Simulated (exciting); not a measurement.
Two BSE runs for the N K edge of WN2, space group P-6m2. Run A: exciting, all-electron LAPW+lo, LDA, exchange and screened direct term (singlet BSE), 5×5×4 shifted k points, 18 conduction bands, |G+q| up to 3 bohr⁻¹, full RPA screening with nempty = 37, Lorentzian half width 0.45 eV. Run B has a fault in its input.

Energy from the Kohn–Sham onset, core level to the lowest empty state found on the meshes used; one zero for both, scaled to A's maximum:

```
E (eV)     A     B
  -6.0  0.01  0.02
  -5.5  0.02  0.02
  -5.0  0.02  0.02
  -4.5  0.02  0.02
  -4.0  0.03  0.03
  -3.5  0.03  0.04
  -3.0  0.04  0.05
  -2.5  0.05  0.06
  -2.0  0.08  0.09
  -1.5  0.12  0.16
  -1.0  0.23  0.31
  -0.5  0.57  0.80
   0.0  1.00  1.11
   0.5  0.80  0.83
   1.0  0.62  0.64
   1.5  0.58  0.61
   2.0  0.66  0.69
   2.5  0.68  0.68
   3.0  0.61  0.62
   3.5  0.55  0.58
   4.0  0.53  0.62
   4.5  0.75  0.79
   5.0  0.83  0.72
   5.5  0.64  0.52
   6.0  0.47  0.39
   6.5  0.34  0.28
   7.0  0.25  0.21
   7.5  0.22  0.19
   8.0  0.23  0.21
   8.5  0.26  0.25
   9.0  0.28  0.27
   9.5  0.28  0.26
  10.0  0.32  0.31
  10.5  0.36  0.34
  11.0  0.31  0.29
  11.5  0.25  0.24
  12.0  0.19  0.18
  12.5  0.20  0.19
  13.0  0.19  0.18
  13.5  0.14  0.13
  14.0  0.10  0.10
  14.5  0.09  0.08
  15.0  0.10  0.10
  15.5  0.15  0.14
  16.0  0.19  0.18
  16.5  0.22  0.21
  17.0  0.19  0.18
  17.5  0.18  0.17
  18.0  0.18  0.18
  18.5  0.20  0.19
  19.0  0.21  0.20
  19.5  0.22  0.21
  20.0  0.18  0.17
  20.5  0.15  0.14
  21.0  0.14  0.13
  21.5  0.13  0.13
  22.0  0.10  0.10
  22.5  0.07  0.07
  23.0  0.06  0.06
  23.5  0.06  0.06
  24.0  0.07  0.07
  24.5  0.10  0.10
  25.0  0.12  0.11
```

Q: What most likely went wrong in run B?

Far too few empty states in the screening (empty states in the screening from 37 to 8). The spectrum differs from run A by 13 % r.m.s. The highest maximum lies at -0.2 eV (1.16), against 0.0 eV (1.00). The first bright state moves from -0.20 to -0.26 eV. Too few states underscreen, so the attraction is too strong. Other settings could leave a like mark; this is the change that was made.

Wall times in the study that this comes from, which may hold more runs than are used here (exciting, LDA, LAPW, WN2, 3 atoms), all on 2 MPI ranks of Arm Neoverse V1, shared host:

| run | k-mesh | empty bands | runs | wall time |
| --- | --- | --- | --- | --- |
| SCF | 6×6×4 | – | 2 | 88 s to 1.7 min each |
| core-level BSE | 5×5×4 | 18 | 1 | 20 min |
| core-level BSE, from stored matrix elements (altered settings) | 5×5×4 | 18 | 1 | 11 min |

Each time is that of one step. Some steps read the files of earlier runs, which need not all be listed here.

[Banner, clock and machine lines of the logs are left out without a mark of their own.]

[Logs are printed without paths, hosts, clocks, repeated set-up lines and the standing remarks that a program may print on its own settings, such as how far it seeks lower states.]

[Hosts, paths, dates, database ids (printed as entryN), source tags and the programs' standing remarks are cut or masked in the printed files.]
